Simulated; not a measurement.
# GdBi2BrO4: parallel and opposed starts

Aim: find out whether GdBi2BrO4 carries moments, and which collinear order costs least.

Calculated with an electronic-structure code; PBEsol with U = 6 eV on Gd f; plane-wave spin-polarised DFT, collinear, default PAW files, self-consistent single point.

In doubt: couplings from runs with rigid moments are approximate, which bears on exchange couplings and what follows from them.

### Step 1. The structure

Symmetry: P4/mmm, No. 123, tetragonal system. Conventional cell: a = 3.896 Å, b = 3.896 Å, c = 9.172 Å, α = 90.00°, β = 90.00°, γ = 90.00°. Nearest to Gd lie 8 O at 2.40 Å. Nearest to Bi lie 4 O at 2.24 Å and 4 Br at 3.45 Å. Nearest to Br lie 8 Bi at 3.45 Å. Nearest to O lie 2 Bi at 2.24 Å and 2 Gd at 2.40 Å. Farther neighbours and most contacts between anions are not listed.

### Step 2. Start 1: ferro +

The density is converged from the given moments; the state reached depends on that start.

All moments start parallel, the simplest order.

input.yaml reads:

```yaml
crystal:
  lattice:
    - [3.8958, 0.0, 0.0]
    - [0.0, 3.8958, 0.0]
    - [0.0, 0.0, 9.172]
  atoms:
    - { symbol: Gd, position: [0.0, 0.0, 0.0], spin: 7.0 }
    - { symbol: Bi, position: [0.5, 0.5, 0.7265] }
    - { symbol: Bi, position: [0.5, 0.5, 0.2735] }
    - { symbol: Br, position: [0.0, 0.0, 0.5] }
    - { symbol: O, position: [0.5, 0.0, 0.847] }
    - { symbol: O, position: [0.0, 0.5, 0.847] }
    - { symbol: O, position: [0.5, 0.0, 0.153] }
    - { symbol: O, position: [0.0, 0.5, 0.153] }
magnetization:
  spin_polarized: true
kpoints:
  mp_grid: { grid: [8, 8, 4] }
hamiltonian:
  xc: pbesol
  hubbard:
    sites: [{ species: Gd, l: f, u_eff: 6.0 }]
    projectors: ortho-atomic
scf:
  occupations: { method: fermi_dirac, width: 0.1 }
  lower_state_search: "off"
checkpoint:
  write: ground.run
  compress: false
  write_wavefunctions: false
  write_every: 100000
```

Launch:

```bash
dft run input.yaml --threads 4 --pin off --max-ram 8192MiB --backend cpu --events-out ev --progress --plain --runs-dir out
```

Numbers of over 12 decimals in the logs are rounded to 6 here.

The program printed:

```text
Engine: dft, aarch64-unknown-linux-gnu
Pseudopotentials: kind: paw
Pseudopotential: Gd, paw, valence charge 18, recommended cutoff 420 eV (normal), Gd.paw
Pseudopotential: Bi, paw, valence charge 15, recommended cutoff 420 eV (normal), Bi.paw
Pseudopotential: Br, paw, valence charge 7, recommended cutoff 420 eV (normal), Br.paw
Pseudopotential: O, paw, valence charge 6, recommended cutoff 420 eV (normal), O.paw
Functional definition: PBEsol
  exchange = pbesol_x
  correlation = pbesol_c
Crystal: 8 atoms, lattice volume = 139.206 Å³
Basis set: ecut = 420 eV, 2719 PW (Γ)
Bands: 52, of which v1, the nominal top of the filled ones, is band 40 counted from 1 (39 counted from 0)
Symmetry: 16 space group operations
Space group: P4/mmm (ITA 123), of the structure as read, at distance tolerance 5.2e-5 Å
Magnetic group: BNS 123.339 (UNI 999), of the structure as read, at distance tolerance 5.2e-5 Å
k-points: 45 of 256
Non-local potential: Gd, projectors of the file, l = 0: 3, l = 1: 2, l = 2: 2, l = 3: 3
Non-local potential: Bi, projectors of the file, l = 0: 2, l = 1: 2, l = 2: 2, l = 3: 2
Non-local potential: Br, projectors of the file, l = 0: 2, l = 1: 2, l = 2: 2
Non-local potential: O, projectors of the file, l = 0: 2, l = 1: 2, l = 2: 1
PAW form: soft (Blöchl's): semilocal exchange-correlation on the pseudo side does not see the compensation charge
PAW frozen core: Gd, regenerated for the run's functional, and the local potential with it (the file was generated under x = pbe(κ = 0.804, μ = 0.219515), c = pbe(β = 0.066725))
PAW frozen core: Bi, regenerated for the run's functional, and the local potential with it (the file was generated under x = pbe(κ = 0.804, μ = 0.219515), c = pbe(β = 0.066725))
PAW frozen core: Br, regenerated for the run's functional, and the local potential with it (the file was generated under x = pbe(κ = 0.804, μ = 0.219515), c = pbe(β = 0.066725))
PAW frozen core: O, regenerated for the run's functional, and the local potential with it (the file was generated under x = pbe(κ = 0.804, μ = 0.219515), c = pbe(β = 0.066725))
PAW one-centre angular grid: Gd, 590 points (default); XC on 64 Gauss nodes
PAW one-centre angular grid: Bi, 590 points (default); XC on 64 Gauss nodes
PAW one-centre angular grid: Br, 110 points (default); XC on 64 Gauss nodes
PAW one-centre angular grid: O, 110 points (default); XC on 64 Gauss nodes
Initial density: superposition of atomic densities (chi_scale 0.1, normalization cell, long waves kept (reshape's long-wave potential 0.19 eV rms))
Starting moments: Σ|m| = 7 μB on 1 of 8 sites
Initial wavefunctions: pseudopotential atomic-orbital guess
Functional: x = pbesol(κ = 0.804, μ = 0.123457), c = pbesol(β = 0.046)
SCF iter   1: F=—  HF=-38696.287162 eV  |F-HF|=—  |Δ(HF+E_count)|=         —  Δρ=1.32e-1 (↑1.32e-1 ↓9.74e-2)  dr2=1.83e1  dr2_m=1.54e1  M=6.647 μB ∫|m|=6.721 μB  β_m=1.00  ethr=3.10e-3  ⟨swp⟩=6.4  Hψ=17602  notcnv=0  defer=2
preconditioner: auto → Kerker (q_TF=auto, 2.482 Å⁻¹)  [metal: Δε(μ)=0.007 eV  Ē_g=15.337 eV  σ=0.100 eV  W_gap=0.02  n_scr=38 (ndim 8)  ℏωp=27.6 eV  f_vac=0.000  D(μ)=4.67/eV (n_scr^D=38)]
spin=Collinear: Kerker preconditioning applied to the charge; magnetization (m = ρ↑ − ρ↓) channel mixes plain (no charge-response kernel on spin).
SCF iter   2: F=—  HF=-38694.317383 eV  |F-HF|=—  |Δ(HF+E_count)|=    1.97e0  Δρ=4.92e-2 (↑3.81e-2 ↓4.92e-2)  dr2=4.16e0  dr2_m=1.93e0  M=7.000 μB ∫|m|=7.102 μB  β_m=1.00  ethr=3.10e-3  ⟨swp⟩=3.2  Hψ=10307  notcnv=0  defer=185
preconditioner: auto → Resta (q_TF=auto, 2.482 Å⁻¹)  ε∞=4.0  [insulator: Δε(μ)=1.548 eV  Ē_g=15.926 eV  σ=0.100 eV  W_gap=1.00  n_scr=38 (ndim 8)  ℏωp=27.6 eV  f_vac=0.000  D(μ)=0.00/eV (n_scr^D=0)  ε∞_Penn≈4.0]
spin=Collinear: Resta preconditioning applied to the charge; magnetization (m = ρ↑ − ρ↓) channel mixes plain (no charge-response kernel on spin).
SCF iter   3: F=—  HF=-38694.080990 eV  |F-HF|=—  |Δ(HF+E_count)|=   2.36e-1  Δρ=1.45e-2 (↑1.45e-2 ↓1.34e-2)  dr2=1.97e0  dr2_m=1.54e-2  M=7.000 μB ∫|m|=7.090 μB  β_m=1.00  ethr=3.10e-3  ⟨swp⟩=2.5  Hψ=7898  notcnv=0  defer=169
SCF iter   4: F=—  HF=-38695.769748 eV  |F-HF|=—  |Δ(HF+E_count)|=    1.69e0  Δρ=7.18e-3 (↑7.18e-3 ↓4.85e-3)  dr2=2.32e-1  dr2_m=7.85e-3  M=7.000 μB ∫|m|=7.083 μB  β_m=1.00  ethr=2.50e-3  ⟨swp⟩=2.8  Hψ=9621  notcnv=0  defer=116
SCF iter   5: F=—  HF=-38696.618760 eV  |F-HF|=—  |Δ(HF+E_count)|=   8.49e-1  Δρ=3.34e-3 (↑3.34e-3 ↓2.14e-3)  dr2=3.93e-2  dr2_m=2.97e-3  M=7.000 μB ∫|m|=7.092 μB  β_m=1.00  ethr=2.93e-4  ⟨swp⟩=3.0  Hψ=9348  notcnv=0  defer=119
SCF iter   6: F=—  HF=-38697.033988 eV  |F-HF|=—  |Δ(HF+E_count)|=   4.15e-1  Δρ=1.84e-3 (↑1.84e-3 ↓1.33e-3)  dr2=1.01e-2  dr2_m=4.26e-4  M=7.000 μB ∫|m|=7.097 μB  β_m=1.00  ethr=4.97e-5  ⟨swp⟩=2.5  Hψ=8902  notcnv=0  defer=116
SCF iter   7: F=—  HF=-38697.253810 eV  |F-HF|=—  |Δ(HF+E_count)|=   2.20e-1  Δρ=1.75e-3 (↑1.75e-3 ↓9.27e-4)  dr2=1.03e-2  dr2_m=4.30e-4  M=7.000 μB ∫|m|=7.101 μB  β_m=0.30  ethr=1.28e-5  ⟨swp⟩=2.9  Hψ=9454  notcnv=0  defer=133
Mixer restart at iter 7: flushing history
spin-set hold released at iteration 7 (site moments contracting): the magnetisation degrees of freedom join the quasi-Newton model from the next iteration; the mixer history was flushed
SCF iter   8: F=—  HF=-38697.354888 eV  |F-HF|=—  |Δ(HF+E_count)|=   1.01e-1  Δρ=7.85e-4 (↑7.85e-4 ↓4.78e-4)  dr2=2.07e-3  dr2_m=1.96e-4  M=7.000 μB ∫|m|=7.100 μB  β_m=0.65  ethr=1.28e-5  ⟨swp⟩=2.1  Hψ=8156  notcnv=0  defer=142
SCF iter   9: F=—  HF=-38697.466110 eV  |F-HF|=—  |Δ(HF+E_count)|=   1.11e-1  Δρ=1.47e-3 (↑1.47e-3 ↓5.99e-4)  dr2=4.06e-3  dr2_m=5.20e-4  M=7.000 μB ∫|m|=7.098 μB  β_m=0.55  ethr=2.62e-6  ⟨swp⟩=2.9  Hψ=9079  notcnv=0  defer=165
SCF iter  10: F=—  HF=-38697.462729 eV  |F-HF|=—  |Δ(HF+E_count)|=   3.38e-3  Δρ=2.57e-4 (↑2.57e-4 ↓2.11e-4)  dr2=5.88e-5  dr2_m=5.62e-5  M=7.000 μB ∫|m|=7.098 μB  β_m=0.63  ethr=2.62e-6  ⟨swp⟩=2.4  Hψ=8955  notcnv=0  defer=230
SCF iter  11: F=—  HF=-38697.462771 eV  |F-HF|=—  |Δ(HF+E_count)|=   4.26e-5  Δρ=1.04e-4 (↑1.01e-4 ↓1.04e-4)  dr2=2.17e-5  dr2_m=8.47e-6  M=7.000 μB ∫|m|=7.099 μB  β_m=0.69  ethr=7.44e-8  ⟨swp⟩=2.0  Hψ=7899  notcnv=0  defer=231
SCF iter  12: F=—  HF=-38697.462780 eV  |F-HF|=—  |Δ(HF+E_count)|=   8.42e-6  Δρ=3.99e-5 (↑3.99e-5 ↓3.24e-5)  dr2=5.16e-6  dr2_m=5.48e-7  M=7.000 μB ∫|m|=7.099 μB  β_m=0.68  ethr=2.75e-8  ⟨swp⟩=2.0  Hψ=7980  notcnv=0  defer=231
SCF iter  13: F=—  HF=-38697.462780 eV  |F-HF|=—  |Δ(HF+E_count)|=   6.47e-7  Δρ=9.24e-6 (↑9.24e-6 ↓7.45e-6)  dr2=4.09e-7  dr2_m=2.49e-8  M=7.000 μB ∫|m|=7.099 μB  β_m=0.84  ethr=6.53e-9  ⟨swp⟩=2.0  Hψ=5953  notcnv=0  defer=231
SCF iter  14: F=-38697.462781 eV  HF=-38697.462781 eV  |F-HF|=2.08e-9  |Δ(HF+E_count)|=   4.36e-7  Δρ=2.75e-6 (↑2.75e-6 ↓2.26e-6)  dr2=3.28e-8  dr2_m=3.68e-10  M=7.000 μB ∫|m|=7.099 μB  ethr=1.27e-10  ⟨swp⟩=3.2  Hψ=10731  notcnv=0
SCF 1 converged in 14 iterations: F = -38697.462781 eV  dr2 = 3.28e-8
  greatest PAW one-centre occupation: 0.999 electrons in one spin orbital (limit 2), on the Gd atom at site 0 (counted from 0), in its partial waves of l = 0
SCF converged after 14 iterations
Magnetization: 7.0000 μB (43.0000 up, 36.0000 down)
Absolute magnetization: 7.0990 μB (∫|ρ↑−ρ↓|, with the PAW one-centre terms)
Spin contamination: 0.0071 ħ² per cell (⟨S²⟩ above its minimum at these occupations)
Per-site moments (μB) at R_I (Å): [(6.884838, 0.990310), (0.000272896, 0.923838), (0.000272896, 0.923838), (-0.000350922, 1.423242), (-0.010815, 0.923838), (-0.010815, 0.923838), (-0.010815, 0.923838), (-0.010815, 0.923838)]
Free energy (F): -38697.462781 eV
Harris-Foulkes:  -38697.462781 eV  (|F-HF|=2.08e-9)
Internal energy: -38697.462617 eV  (E = F + TS)
E sigma→0 (E₀):  -38697.462699 eV
Entropy (-TS):   -0.000163 eV (-0.020 meV/atom)
Fermi energy:    9.985707 eV
--- Per-component energies (eV) ---
  E_band       = -206.003426
  E_kinetic    = 1841.577757
  E_local      = -8256.799785  (includes V_loc(G=0)·N_el)
  E_nonlocal   = 1685.856164
  E_hartree    = 3201.583507
  E_xc         = -1088.516396
  E_vxc        = -1022.733353  (∫ρ·V_xc dr)
  E_hubbard    = 0.209517  (on-site DFT+U / exact-exchange correction)
  E_vhub       = -20.751665  (the Hubbard potential's part of the band-sum identity)
  E_paw        = -30178.420030  (= ΣΔE_a)
  E_vpaw       = -836.333778  (= ΣTr[D̂ρ^β])
  E_aug_tail   = 0.008802  (compensation charges beyond the density's cutoff)
  E_ewald      = -5904.036251
  E_core_change = 1.074097  (= ΣΔE_core)
  E_smearing   = -0.000163  (= −TS)
  E_closure    = -0.000000  (closes the sum)
  Σ components = -38697.462781   (vs F -38697.462781, Δ=0.00e0)
Occupation matrices written to <dir>
```

The job ended after 17 s (4 threads of Arm Neoverse V1, shared host; peak memory 0.89 GiB; 66 s of CPU time).

Site moment by atom:

| atom | site moment (μB) |
| --- | --- |
| Gd1 | 6.88 |
| Bi2 | 0.00 |
| Bi3 | 0.00 |
| Br4 | 0.00 |
| O5 | -0.01 |
| O6 | -0.01 |
| O7 | -0.01 |
| O8 | -0.01 |

The run ends ferromagnetic, with moments up to 6.88 μB.

### Step 3. Order 2, typed as antiferro q=(1/2,1/2,0) +−

Wavevectors q are in fractions of the reciprocal vectors of the first cell as typed.

Opposed moments come next; the k mesh has the same density, so that energies compare.

The cell is doubled to 16 atoms to hold this order.

input.yaml, the sections that differ from step 2:

```yaml
crystal:
  lattice:
    - [7.7916, 0.0, 0.0]
    - [3.8958, 3.8958, 0.0]
    - [0.0, 0.0, 9.172]
  atoms:
    - { symbol: Gd, position: [0.0, 0.0, 0.0], spin: 7.0 }
    - { symbol: Gd, position: [0.5, 0.0, 0.0], spin: -7.0 }
    - { symbol: Bi, position: [0.0, 0.5, 0.7265] }
    - { symbol: Bi, position: [0.5, 0.5, 0.7265] }
    - { symbol: Bi, position: [0.0, 0.5, 0.2735] }
    - { symbol: Bi, position: [0.5, 0.5, 0.2735] }
    - { symbol: Br, position: [0.0, 0.0, 0.5] }
    - { symbol: Br, position: [0.5, 0.0, 0.5] }
    - { symbol: O, position: [0.25, 0.0, 0.847] }
    - { symbol: O, position: [0.75, 0.0, 0.847] }
    - { symbol: O, position: [0.75, 0.5, 0.847] }
    - { symbol: O, position: [0.25, 0.5, 0.847] }
    - { symbol: O, position: [0.25, 0.0, 0.153] }
    - { symbol: O, position: [0.75, 0.0, 0.153] }
    - { symbol: O, position: [0.75, 0.5, 0.153] }
    - { symbol: O, position: [0.25, 0.5, 0.153] }
kpoints:
  mp_grid: { grid: [4, 8, 4] }
output:
  write_density: true
  write_potential: true
  elf: true
  volumetric_format: npy
# magnetization, hamiltonian, scf, checkpoint: as in step 2
```

The program printed:

```text
[...]
Crystal: 16 atoms, lattice volume = 278.412 Å³
Basis set: ecut = 420 eV, 5395 PW (Γ)
Bands: 104, of which v1, the nominal top of the filled ones, is band 79 counted from 1 (78 counted from 0)
[... 1 set-up line as in the run before ...]
[...]
k-points: 27 of 128
[...]
Starting moments: Σ|m| = 14 μB on 2 of 16 sites
Starting magnetic order: antiferromagnet; a translation exchanges its spin sublattices: spin-degenerate at every k-point
[...]
SCF iter   1: F=—  HF=-77392.706301 eV  |F-HF|=—  |Δ(HF+E_count)|=         —  Δρ=1.16e-1 (↑1.16e-1 ↓1.16e-1)  dr2=3.65e1  dr2_m=3.09e1  M=0.000 μB ∫|m|=13.400 μB  β_m=1.00  ethr=3.10e-3  ⟨swp⟩=5.6  Hψ=10345  notcnv=0  defer=52
[...]
SCF iter  14: F=-77394.926305 eV  HF=-77394.926305 eV  |F-HF|=1.13e-8  |Δ(HF+E_count)|=   8.12e-7  Δρ=2.43e-6 (↑2.43e-6 ↓2.43e-6)  dr2=5.92e-8  dr2_m=1.64e-9  M=0.000 μB ∫|m|=14.155 μB  ethr=6.33e-11  ⟨swp⟩=12.3  Hψ=15996  notcnv=0
SCF 1 converged in 14 iterations: F = -77394.926305 eV  dr2 = 5.92e-8
[...]
SCF converged after 14 iterations
Magnetization: 0.0000 μB (79.0000 up, 79.0000 down)
Absolute magnetization: 14.1579 μB (∫|ρ↑−ρ↓|, with the PAW one-centre terms)
[...]
Per-site moments (μB) at R_I (Å): [(6.885131, 0.990310), (-6.885131, 0.990310), (2.2730361949552553e-16, 0.923838), (-1.3865576864214372e-16, 0.923838), (-1.2458223681417472e-16, 0.923838), (1.327838490133092e-16, 0.923838), (0.000529779, 1.423242), (-0.000529779, 1.423242), (-1.0591907753762602e-16, 0.923838), (-2.6656265609640587e-17, 0.923838), (-2.273396829158716e-17, 0.923838), (1.58005490618846e-16, 0.923838), (-1.8116049678905358e-16, 0.923838), (3.3931484843359706e-17, 0.923838), (4.3248857913107397e-17, 0.923838), (7.221731408865967e-17, 0.923838)]
Free energy (F): -77394.926305 eV
[...]
Internal energy: -77394.925995 eV  (E = F + TS)
E sigma→0 (E₀):  -77394.926150 eV
Entropy (-TS):   -0.000309 eV (-0.019 meV/atom)
Fermi energy:    9.978022 eV
[...]
--- Band table (eV; the first three rows and the last of 54) ---
  k-point 0 ↑: bands = [... 75 lower, 8.5783, 8.5783, 8.8542, 9.1350, 10.4434, 12.8487, 12.8487, 12.8987, ... 21 higher]
  k-point 1 ↑: bands = [... 75 lower, 8.5756, 8.5756, 8.7324, 9.1350, 10.6436, 12.6691, 12.7961, 12.7961, ... 21 higher]
  k-point 2 ↑: bands = [... 75 lower, 8.5726, 8.5726, 8.6154, 9.1349, 10.8726, 12.3806, 12.7438, 12.7438, ... 21 higher]
  k-point 26 ↓: bands = [... 75 lower, 8.6076, 8.6461, 8.8623, 8.8957, 12.8128, 12.8422, 12.9719, 13.0437, ... 21 higher]
Occupation matrices written to <dir>
```

Elapsed: 26 s, on 4 threads; peak memory 1.8 GiB; 1.7 min of CPU time.

Site moment by atom:

| atom | site moment (μB) |
| --- | --- |
| Gd1 | 6.89 |
| Gd2 | -6.89 |
| Bi3 | 0.00 |
| Bi4 | 0.00 |
| Bi5 | 0.00 |
| Bi6 | 0.00 |
| Br7 | 0.00 |
| Br8 | 0.00 |
| O9 | 0.00 |
| O10 | 0.00 |
| O11 | 0.00 |
| O12 | 0.00 |
| O13 | 0.00 |
| O14 | 0.00 |
| O15 | 0.00 |
| O16 | 0.00 |

The run ends antiferromagnetic, with moments up to 6.89 μB.

### Step 4. Order 3, typed as antiferro q=(0,1/2,0) +−

The density is converged from the given moments; the state reached depends on that start.

This order needs a doubled cell of 16 atoms.

This run holds the same structure in another cell (a 7.792 → 3.896 Å, b 5.509 → 7.792 Å, γ 45.0 → 90.0°).

input.yaml, the sections that differ from step 3:

```yaml
crystal:
  lattice:
    - [3.8958, 0.0, 0.0]
    - [0.0, 7.7916, 0.0]
    - [0.0, 0.0, 9.172]
  atoms:
    - { symbol: Gd, position: [0.0, 0.0, 0.0], spin: 7.0 }
    - { symbol: Gd, position: [0.0, 0.5, 0.0], spin: -7.0 }
    - { symbol: Bi, position: [0.5, 0.25, 0.7265] }
    - { symbol: Bi, position: [0.5, 0.75, 0.7265] }
    - { symbol: Bi, position: [0.5, 0.25, 0.2735] }
    - { symbol: Bi, position: [0.5, 0.75, 0.2735] }
    - { symbol: Br, position: [0.0, 0.0, 0.5] }
    - { symbol: Br, position: [0.0, 0.5, 0.5] }
    - { symbol: O, position: [0.5, 0.0, 0.847] }
    - { symbol: O, position: [0.5, 0.5, 0.847] }
    - { symbol: O, position: [0.0, 0.25, 0.847] }
    - { symbol: O, position: [0.0, 0.75, 0.847] }
    - { symbol: O, position: [0.5, 0.0, 0.153] }
    - { symbol: O, position: [0.5, 0.5, 0.153] }
    - { symbol: O, position: [0.0, 0.25, 0.153] }
    - { symbol: O, position: [0.0, 0.75, 0.153] }
kpoints:
  mp_grid: { grid: [8, 4, 4] }
# magnetization, hamiltonian, scf, checkpoint: as in step 3
# output: removed
```

The program printed:

```text
[...]
Crystal: 16 atoms, lattice volume = 278.412 Å³
Basis set: ecut = 420 eV, 5429 PW (Γ)
Bands: 104, of which v1, the nominal top of the filled ones, is band 79 counted from 1 (78 counted from 0)
Symmetry: 8 space group operations
[...]
k-points: 45 of 128
[...]
Starting moments: Σ|m| = 14 μB on 2 of 16 sites
[...]
Free energy (F): -77394.926146 eV
[...]
Internal energy: -77394.925838 eV  (E = F + TS)
E sigma→0 (E₀):  -77394.925992 eV
Entropy (-TS):   -0.000308 eV (-0.019 meV/atom)
Fermi energy:    9.977575 eV
[...]
Occupation matrices written to <dir>
[key lines of the parts left out:]
SCF converged after 14 iterations
Magnetization: 0.0000 μB (79.0000 up, 79.0000 down)
```

The job ended after 36 s (4 threads; peak memory 2.4 GiB).

Site moment by atom:

| atom | site moment (μB) |
| --- | --- |
| Gd1 | 6.89 |
| Gd2 | -6.89 |
| Bi3 | 0.00 |
| Bi4 | 0.00 |
| Bi5 | 0.00 |
| Bi6 | 0.00 |
| Br7 | 0.00 |
| Br8 | 0.00 |
| O9 | -0.01 |
| O10 | 0.01 |
| O11 | 0.00 |
| O12 | 0.00 |
| O13 | -0.01 |
| O14 | 0.01 |
| O15 | 0.00 |
| O16 | 0.00 |

The run ends antiferromagnetic, with moments up to 6.89 μB.

### Step 5. Ranking

Lowest of the starts tried; no proof of the ground state. Ranking, by row:

| typed order | final state | order kept | energy over the lowest (meV an atom) | energy (meV a magnetic atom) | largest moment (μB) | net moment (μB a cell) | atoms |
| --- | --- | --- | --- | --- | --- | --- | --- |
| antiferro q=(1/2,1/2,0) +- | antiferromagnetic | yes | 0 | 0 | 6.885 | 0 | 16 |
| antiferro q=(0,1/2,0) +- | antiferromagnetic | yes | 0.01 | 0.079 | 6.885 | 0 | 16 |
| ferro + | ferromagnetic | yes | 0.046 | 0.372 | 6.885 | 7 | 8 |

### Step 6. Check by the couplings

Couplings from a run on the lowest state (rigid moments), the nearest shells, then any above a tenth of the largest J:

| pair | distance (Å) | mean J (meV) | range within the shell (meV) |
| --- | --- | --- | --- |
| Gd–Gd | 3.90 | -0.0368 | 0 |
| Gd–Gd | 5.51 | -0.0157 | 0 |
| Gd–Gd | 7.79 | 4.0e-5 | 0 |
| Gd–Gd | 8.71 | -1.1e-4 | 0 |
| Gd–Gd | 9.17 | -3.0e-5 | 0 |
| Gd–Gd | 9.97 | -2.0e-5 | 0 |
| Gd–Gd | 10.70 | -8.0e-5 | 0 |

With E = −Σ J e·e over ordered pairs, summed pair by pair out to 11.02 Å, the orders cost (meV a magnetic atom):

| typed order | self-consistent | from the couplings |
| --- | --- | --- |
| antiferro q=(1/2,1/2,0) +- | 0.0 | 0.0 |
| antiferro q=(0,1/2,0) +- | 0.1 | 0.0 |
| ferro + | 0.4 | 0.3 |

### Step 7. What came out

```yaml
lowest_state_found: antiferromagnetic (typed antiferro q=(1/2,1/2,0) +−)
largest_site_moment_in_that_state: 6.89 μB
net_moment_a_cell_in_that_state: 0 μB
next_state: antiferromagnetic, 0.0791 meV a magnetic atom higher
```

Of the runs that finished, the antiferromagnetic state from the start «antiferro q=(1/2,1/2,0) +−» lies lowest, with moments up to 6.89 μB, 0.079 meV a magnetic atom below the next, another antiferromagnetic state. The two lowest states lie so close that the mesh, the functional or spin–orbit coupling could swap them. The moments on Gd change by no more than 1 % between the orders, so they keep their size. The couplings rank the orders as the self-consistent runs do; the largest miss is 0.0749 meV, on an order at 0.372 meV.

Caveats: Only 3 distinct collinear end states were compared; further patterns, canted and longer-period orders are not in the ranking. The cell is a database entry; whether it is the phase that this substance takes at low temperature was not checked, so the results belong to this structure alone. The program's own search for lower states was off in the run that this rests on. The 4f shell is half filled, so it carries no orbital moment to first order.

[Logs and program files are shortened in this print: banners, set-up blocks, solver, clock and traceback lines can be left out without a mark of their own.]

[Logs are printed without paths, hosts, clocks, repeated set-up lines and the standing remarks that a program may print on its own settings, such as how far it seeks lower states.]

[Hosts, paths, dates, database ids (printed as entryN), source tags and the programs' standing remarks are cut or masked in the printed files.]

[Where a cell is said to come from a database of computed structures, the database is the Materials Project.]
